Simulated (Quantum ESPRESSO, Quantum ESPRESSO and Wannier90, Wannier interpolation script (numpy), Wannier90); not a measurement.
**Te2Pt: Hall response under strain**

Aim: follow the Hall conductivities of Te2Pt as the cell is strained.

Program: Quantum ESPRESSO and Wannier90. Level of theory: PBE, plane waves, spinors with spin–orbit coupling; Wannier interpolation. Results are calculated unless marked as measured.

The database entry behind the starting cell differs from later determinations by our own check (about 0.4 % short, ideal inner coordinate), so it need not match the best structure at ambient conditions.

### 1. The starting structure

The structure is trigonal, space group P-3m1 (No. 164). The conventional cell has a = 4.010 Å, b = 4.010 Å, c = 5.201 Å, α = 90.00°, β = 90.00°, γ = 120.00°. Nearest to Te lie 3 Pt at 2.66 Å. Pt has 6 Te at 2.66 Å nearest. Farther neighbours and most contacts between anions are not listed.

Coordinates:

```cif
data_structure
_symmetry_space_group_name_H-M 'P 1'
_symmetry_Int_Tables_number 1
_cell_length_a 4.0100
_cell_length_b 4.0100
_cell_length_c 5.2010
_cell_angle_alpha 90.000
_cell_angle_beta 90.000
_cell_angle_gamma 120.000
_cell_volume 72.43
loop_
_atom_site_label
_atom_site_type_symbol
_atom_site_fract_x
_atom_site_fract_y
_atom_site_fract_z
_atom_site_occupancy
Te1 Te 0.33333 0.66667 0.25000 1
Te2 Te 0.66667 0.33333 0.75000 1
Pt3 Pt 0.00000 0.00000 0.00000 1
```

The cell is taken from the Crystallography Open Database. 

### 2. The state with spin–orbit coupling, Quantum ESPRESSO

A spin Hall current needs spin–orbit coupling here, so the states are spinors from the start. The run fixes the density and the energy scale for the windows of the Wannier step.

Input file scf.in:

```
&control
  calculation = 'scf', prefix = 'w', outdir = './tmp', pseudo_dir = './pseudo'
/
&system
  ibrav = 0, nat = 3, ntyp = 2
  ecutwfc = 71
  occupations = 'smearing', smearing = 'fd', degauss = 0.003675
  nbnd = 59
  noncolin = .true., lspinorb = .true.
/
&electrons
  conv_thr = 1e-09, mixing_beta = 0.4, mixing_mode = 'plain', electron_maxstep = 100
/
CELL_PARAMETERS angstrom
 4.01000000 0.00000000 0.00000000
 -2.00500000 3.47276187 0.00000000
 0.00000000 0.00000000 5.20100000
ATOMIC_SPECIES
 Te 1.0 Te.upf
 Pt 1.0 Pt.upf
ATOMIC_POSITIONS crystal
 Te 0.33333333 0.66666667 0.25000000
 Te 0.66666667 0.33333333 0.75000000
 Pt 0.00000000 0.00000000 0.00000000
K_POINTS automatic
 6 6 4 0 0 0
```

The run is started by

```sh
$ OMP_NUM_THREADS=1 mpirun -n 8 pw.x -nk 8 -in scf.in > scf.out
```

What it wrote:

```text
[excerpt: banner, timings and solver notes left out]
Program PWSCF v.7.5 starts
     bravais-lattice index     =            0
     lattice parameter (alat)  =       7.5778  a.u.
     unit-cell volume          =     488.7681 (a.u.)^3
     number of atoms/cell      =            3
     number of atomic types    =            2
     number of electrons       =        50.00
     number of Kohn-Sham states=           59
[...]
Called by electrons:
     Called by c_bands:
     Called by *egterg:
     Called by h_psi:
                                        0.00s GPU  (     151 calls)
     General routines
     Parallel routines
=------------------------------------------------------------------------------=
   JOB DONE.
=------------------------------------------------------------------------------=
=------------------------------------------------------------------------------=
   JOB DONE.
=------------------------------------------------------------------------------=
[key lines of the parts left out:]
!    total energy              =    -680.93532814 Ry
the Fermi energy is    14.5080 ev
convergence has been achieved in  10 iterations
```

Elapsed: 37 s, on 8 MPI ranks of Arm Neoverse V2, shared host.

Numbers from this step:

- Fermi energy: 14.51 eV

The run, held to time reversal, converged; its Fermi energy lies at 14.51 eV on this program's zero.

### 3. States on the Wannier mesh

This interface needs every point of a uniform mesh, without symmetry, and many empty states for the outer window.

Input file nscf.in:

```
&control
  calculation = 'nscf', prefix = 'w', outdir = './tmp', pseudo_dir = './pseudo', verbosity = 'low'
/
&system
  ibrav = 0, nat = 3, ntyp = 2
  ecutwfc = 71
  occupations = 'smearing', smearing = 'fd', degauss = 0.003675
  nbnd = 72
  noncolin = .true., lspinorb = .true.
  nosym = .true., noinv = .true.
/
&electrons
  conv_thr = 1e-09, mixing_beta = 0.4, mixing_mode = 'plain', electron_maxstep = 100, diago_full_acc = .true.
/
CELL_PARAMETERS angstrom
 4.01000000 0.00000000 0.00000000
 -2.00500000 3.47276187 0.00000000
 0.00000000 0.00000000 5.20100000
ATOMIC_SPECIES
 Te 1.0 Te.upf
 Pt 1.0 Pt.upf
ATOMIC_POSITIONS crystal
 Te 0.33333333 0.66666667 0.25000000
 Te 0.66666667 0.33333333 0.75000000
 Pt 0.00000000 0.00000000 0.00000000
K_POINTS crystal
48
 0.0000000000 0.0000000000 0.0000000000 0.02083333
 0.0000000000 0.0000000000 0.3333333333 0.02083333
 0.0000000000 0.0000000000 0.6666666667 0.02083333
 ... (the rest of the uniform mesh)
```

The run is started by

```sh
$ OMP_NUM_THREADS=1 mpirun -n 8 pw.x -nk 8 -in nscf.in > nscf.out
```

What it wrote:

```text
[excerpt: banner, timings and solver notes left out]
[banner, memory and clock lines left out]
     bravais-lattice index     =            0
     lattice parameter (alat)  =       7.5778  a.u.
     unit-cell volume          =     488.7681 (a.u.)^3
     number of atoms/cell      =            3
     number of atomic types    =            2
     number of electrons       =        50.00
     number of Kohn-Sham states=           72
     kinetic-energy cutoff     =      71.0000  Ry
     charge density cutoff     =     284.0000  Ry
[...]
7.7777   7.7777   8.0333   8.0333   8.8526   8.8526   9.5342   9.5342
     9.9440   9.9440  10.7513  10.7513  11.2805  11.2805  11.9611  11.9611
    12.4243  12.4243  15.3027  15.3027  16.6057  16.6057  19.2785  19.2785
    20.4709  20.4709  20.9116  20.9116  21.8539  21.8539  22.2407  22.2407
    23.5177  23.5177  24.5069  24.5069  26.1197  26.1197  26.5359  26.5359
     the Fermi energy is    14.5270 ev
     (compare with:    14.5080 eV, computed in scf)
     XML data file, pseudopotentials, collected wavefunctions
                                        0.00s GPU  (     305 calls)
                                        0.00s GPU  (     305 calls)
```

Wall time 75 s (8 MPI ranks).

### 4. The interface to Wannier90

Overlaps between neighbouring points give spreads and the position operator; the spin matrices serve the spin current.

Input file pw2wan.in:

```
&inputpp
  outdir = './tmp', prefix = 'w', seedname = 'w'
  write_mmn = .true., write_amn = .true., write_spn = .true., spn_formatted = .true.
/
```

The run is started by

```sh
$ OMP_NUM_THREADS=1 mpirun -n 8 pw2wannier90.x -in pw2wan.in > pw2wannier90.out
```

What it wrote:

```text
[excerpt: banner, timings and solver notes left out]
[banner, memory and clock lines left out]
     Reading nscf_save data
     ./tmp/w.save/
     IMPORTANT: XC functional enforced from input :
     Exchange-correlation= PBE
                           (   1   4   3   4   0   0   0)
     Any further DFT definition will be discarded
     Please, verify this is what you really want
     Reading collected, re-writing distributed wavefunctions
      Spin CASE ( non-collinear )
  Wannier mode is: standalone
  -----------------
  *** Reading nnkp
  -----------------
[...]
-0.000005    0.577353    0.324252  1  1  1    1.000000
[... cut ...]
  *** Compute  A projections
  Number of local k points =       48
  AMN calculated
  ---------------
  *** Compute  M
  ---------------
  Number of local k points =       48
  MMN calculated
  ------------------
  *** Compute  Spin
  ------------------
  Number of local k points =       48
  SPIN calculated
  *** Orbital terms are not computed
  *** SHC terms are not computed
  ----------------
  *** Write bands
  ----------------
  *** Plot info is not printed
  *** Parity info is not printed
  ------------
  *** Stop pp
  ------------
     Internal routines:
     Internal routines:
```

Elapsed: 13 s, on 8 MPI ranks; 1.7 min of CPU time.

### 5. Wannier90

The subspace is chosen for smoothness across the zone with the frozen states kept; with no localisation steps the functions are the projections of the trial orbitals on that subspace.

Input file w.win:

```
num_wann = 28
num_bands = 44
exclude_bands = 1-28
dis_win_max = 24.57
dis_froz_max = 17.51
dis_num_iter = 100
dis_conv_tol = 1e-7
dis_mix_ratio = 0.8
num_iter = 0
conv_tol = 1e-6
conv_window = 4
num_print_cycles = 50
guiding_centres = true
spinors = true
spn_formatted = true
write_u_matrices = true
begin projections
f=0.333333,0.666667,0.250000:s;p
f=0.666667,0.333333,0.750000:s;p
f=0.000000,0.000000,0.000000:s;d
end projections
begin unit_cell_cart
ang
 4.01000000 0.00000000 0.00000000
 -2.00500000 3.47276187 0.00000000
 0.00000000 0.00000000 5.20100000
end unit_cell_cart
begin atoms_frac
Te 0.33333333 0.66666667 0.25000000
Te 0.66666667 0.33333333 0.75000000
Pt 0.00000000 0.00000000 0.00000000
end atoms_frac
mp_grid = 4 4 3
begin kpoints
 0.0000000000 0.0000000000 0.0000000000
 0.0000000000 0.0000000000 0.3333333333
 0.0000000000 0.0000000000 0.6666666667
 ... (the rest of the uniform mesh)
end kpoints
```

The run is started by

```sh
$ OMP_NUM_THREADS=1 mpirun -n 8 wannier90.x w > wannier90.out
```

What it wrote:

```text
[excerpt: banners, tables of k-points and intermediate centres left out]
                                    SYSTEM
                                    ------
                              Lattice Vectors (Ang)
                    a_1     4.010000   0.000000   0.000000
                    a_2    -2.005000   3.472762   0.000000
                    a_3     0.000000   0.000000   5.201000
                   Unit Cell Volume:      72.42796  (Ang^3)
                        Reciprocal-Space Vectors (Ang^-1)
                    b_1     1.566879   0.904638  -0.000000
[...]
 All done: wannier90 exiting
```

Numbers from this step:

```yaml
gauge_invariant_spread: 40.33 Å²
diagonal_spread: 2.728 Å²
off_diagonal_spread: 18.55 Å²
total_spread: 61.61 Å²
```

Interpolated by postw90 (geninterp) along a path through the zone, the model misses the run's bands near the Fermi energy by 82 meV r.m.s. (327 meV at most).

### 6. Berry-phase sums

The spin Berry curvature peaks sharply where spin–orbit coupling splits states near the Fermi energy, so the sum is repeated on finer meshes, and a temperature smooths the occupation step.

A script takes Wannier90's subspace and gauge as they are, with no iterations of its own, and reads the exact spin matrices. Pairs of states closer than 0.02 eV are damped in the spin and orbital sums (the key broadening serves the optics alone). Meshes are rounded to multiples of the Wannier mesh, and the results are averaged over the point group, which imposes its zeros and equalities. 

Input file berry.in:

```
seed = w
model = wannier90
reduce_mesh = true
fermi_energy = 14.50804
temperature = 300
threads = 8
electrons = 22
meshes = 28 28 21  60 60 45  88 88 66
outer_window = -0.08 24.57
frozen_window = -0.08 17.51
broadening = 0.2
```

The run is started by

```sh
$ python berry.py berry.in
```

What it wrote:

```text
Wannier interpolation of Berry-phase quantities

 bands 44, functions 28, k-points 48 (4 4 3), neighbours 8
 states in the outer window: 34 to 42; frozen: 26 to 28
 subspace: Omega_I = 40.3328 A^2 [...]; least singular value of the projections 3.86e-11; [...]; share on the trial orbitals 0.9561
 total spread 61.6129 A^2
   n      centre (A)                     spread (A^2)
   1    0.0004    2.3154    1.2856     1.6843
   2    0.0002    2.3147    1.2837     1.6906
   3    0.0008    2.3156    1.2569     2.7934
   4    0.0003    2.3143    1.2518     2.7936
   5    0.0001    2.2902    1.2859     2.7140
   6    0.0003    2.2902    1.2859     2.7139
[...]
sums are averaged over 24 operations of the point group (12 with time reversal)
 Fermi level of the model for 22 electrons at 300 K: 14.5702 eV (+62 meV from the typed one)
 model ready after 2 s

 anomalous Hall conductivity at the Fermi level (S/cm)
   mesh            T = 0: yz          zx          xy    |  T: yz          zx          xy       seconds   points summed
   28   28   21          0.0         0.0         0.0  |         0.0         0.0         0.0       3.2     16464
   60   60   45          0.0         0.0         0.0  |         0.0         0.0         0.0       3.2     16752
   88   88   66          0.0         0.0         0.0  |         0.0         0.0         0.0       9.3     49152
 mesh 28 28 21: spin Hall z:xy x:yz y:zx      48.0     100.7     138.7; orbital    -748.6    -284.7     654.6; Nernst   0.000   0.000   0.000
 mesh 60 60 45: spin Hall z:xy x:yz y:zx      38.7      71.5     121.2; orbital    -759.9    -279.4     644.4; Nernst   0.000   0.000   0.000
 mesh 88 88 66: spin Hall z:xy x:yz y:zx      38.1      72.5     121.2; orbital    -758.3    -272.2     648.0; Nernst   0.000   0.000   0.000
 largest part removed by the averaging on the shifted mesh 28 28 21 (noise of model and mesh): ahc 2, shc 23, ohc 30

 at the Fermi level, T = 300 K: states below 22.000, density of states 1.284 /eV a cell
[...]
plasma energies xx yy zz (eV):    4.799    4.799    4.540
[...]
spin Hall conductivity ((hbar/e) S/cm); rows current, columns field
   x         2.2        0.0        0.0
             0.0       -2.2       72.5
             0.0     -121.2        0.0
   y         0.0       -2.2      -72.5
            -2.2        0.0        0.0
           121.2        0.0        0.0
   z         0.0       38.1        0.0
           -38.1        0.0        0.0
             0.0        0.0        0.0
 orbital (atom-centred) Hall conductivity ((hbar/e) S/cm); rows current, columns field
   x       -28.3        0.0        0.0
             0.0       28.3     -272.2
             0.0     -648.0        0.0
   y         0.0       28.3      272.2
            28.3        0.0        0.0
           648.0        0.0        0.0
   z         0.0     -758.3        0.0
           758.3        0.0        0.0
             0.0        0.0        0.0
[...]
done after 18 s
```

Run time: 18 s. Hardware: 8 threads; peak memory 0.24 GiB.

The model misses the run's bands near the Fermi energy by more than 50 meV r.m.s. or 400 meV, so its sums are not taken as properties.

Read from the output:

| Quantity | Value |
| --- | --- |
| least singular value of the projections | 3.86e-11 |
| miss along the path near the Fermi energy, r.m.s. | 0.0816 eV |
| miss along the path near the Fermi energy, largest | 0.3272 eV |

### 7. SCF on spinors, Quantum ESPRESSO

The cell is changed (axial strain -0.040, counted from the unstrained cell), and the chain is run anew.

The cell differs from the one that the last finished run ended in (a 4.010 → 4.093 Å, b 4.010 → 4.093 Å, c 5.201 → 4.993 Å).

scf.in, as its differences from that of step 2:

```diff
@@ -14,5 +14,5 @@
 CELL_PARAMETERS angstrom
- 4.01000000 0.00000000 0.00000000
- -2.00500000 3.47276187 0.00000000
- 0.00000000 0.00000000 5.20100000
+ 4.09268911 0.00000000 0.00000000
+ -2.04634456 3.54437274 0.00000000
+ 0.00000000 0.00000000 4.99296000
 ATOMIC_SPECIES
```

The run is started by

```sh
$ OMP_NUM_THREADS=1 mpirun -n 8 pw.x -nk 8 -in scf.in > scf.out
```

What it wrote:

```text
[excerpt: banner, timings and solver notes left out]
[banner, memory and clock lines left out]
     bravais-lattice index     =            0
     lattice parameter (alat)  =       7.7341  a.u.
     unit-cell volume          =     488.7681 (a.u.)^3
     number of atoms/cell      =            3
     number of atomic types    =            2
     number of electrons       =        50.00
     number of Kohn-Sham states=           59
[...]
The total energy is F=E-TS. E is the sum of the following terms:
     one-electron contribution =    -277.54354402 Ry
     hartree contribution      =     161.12095568 Ry
     xc contribution           =    -146.31665643 Ry
     ewald contribution        =    -418.19491296 Ry
     convergence has been achieved in  11 iterations
     XML data file, charge density, pseudopotentials, collected wavefunctions
                                        0.00s GPU  (     150 calls)
                                        0.00s GPU  (     150 calls)
[key lines of the parts left out:]
!    total energy              =    -680.93471036 Ry
the Fermi energy is    14.4947 ev
```

Wall time 42 s (8 MPI ranks).

Read from the output:

| Quantity | Value |
| --- | --- |
| Fermi energy | 14.49 eV |

The run, held to time reversal, converged; its Fermi energy lies at 14.49 eV on this program's zero.

(Part 1 of 2 ends here.)

[Logs and program files are shortened in this print: banners, set-up blocks, solver, clock and traceback lines can be left out without a mark of their own.]

[Logs are printed without paths, hosts, clocks, repeated set-up lines and the standing remarks that a program may print on its own settings, such as how far it seeks lower states.]

[Hosts, paths, dates, database ids (printed as entryN), source tags and the programs' standing remarks are cut or masked in the printed files.]

[Where a cell is said to come from a database of computed structures, the database is the Materials Project.]

[Lattice constants of own cells that a recipe calls measured were typed without a cited source.]
